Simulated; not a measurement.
In doubt: the elements are of a kind flagged for part-filled d or f shells, though by formal charges that shell is empty here, so the flag may not apply.

Rows from a G0W0 calculation on BaCeO3 (Pm-3m) (G0W0 on LDA+U, plane waves, PAW; 4×4×4 mesh, 349 empty bands, screening to 150 eV), in eV. Spin-orbit coupling is left out.

The database entry behind the starting cell is an old determination (1934), so it need not match the best structure at ambient conditions.

```csv
row,k,band,start,Σx,Σc at the solution,Vxc
A,Γ,c1,13.025,-7.930,-4.524,-13.353
B,Γ,v1,9.616,-27.373,3.804,-23.070
```

**Question.** Work out each quasiparticle level and how far it moved.

The quasiparticle equation reads E = start + Σx + Σc(E) − Vxc.

```csv
row,E (eV),shift (eV)
A,13.923,+0.899
B,9.117,−0.499
```

Limits: not at the basis limit; f levels unsure; no spin polarisation; f levels unsure; no spin-orbit coupling.

Run time: 16 s on 1 × NVIDIA H100 80GB HBM3 (shared by up to 3 runs) with 3 threads of AMD EPYC 7R13 (Zen 3), shared host (G0W0, LDA+U, BaCeO3, 5 atoms, k-mesh 4×4×4, cutoff 420 eV, 349 empty bands, screening cutoff 150 eV, contour deformation).

[Paths, hosts, dates, memory and timing lines, banners, echoed tables and standing remarks are left out of the program output.]

[Logs are printed without paths, hosts, clocks, repeated set-up lines and the standing remarks that a program may print on its own settings, such as how far it seeks lower states.]

[Runs of the session that timed out or met a known fault of the program may be left out.]

[Cells called generated may have been cut or substituted from an entry of the Crystallography Open Database or the Materials Project.]

[Hosts, paths, dates, database ids (printed as entryN), source tags and the programs' standing remarks are cut or masked in the printed files.]
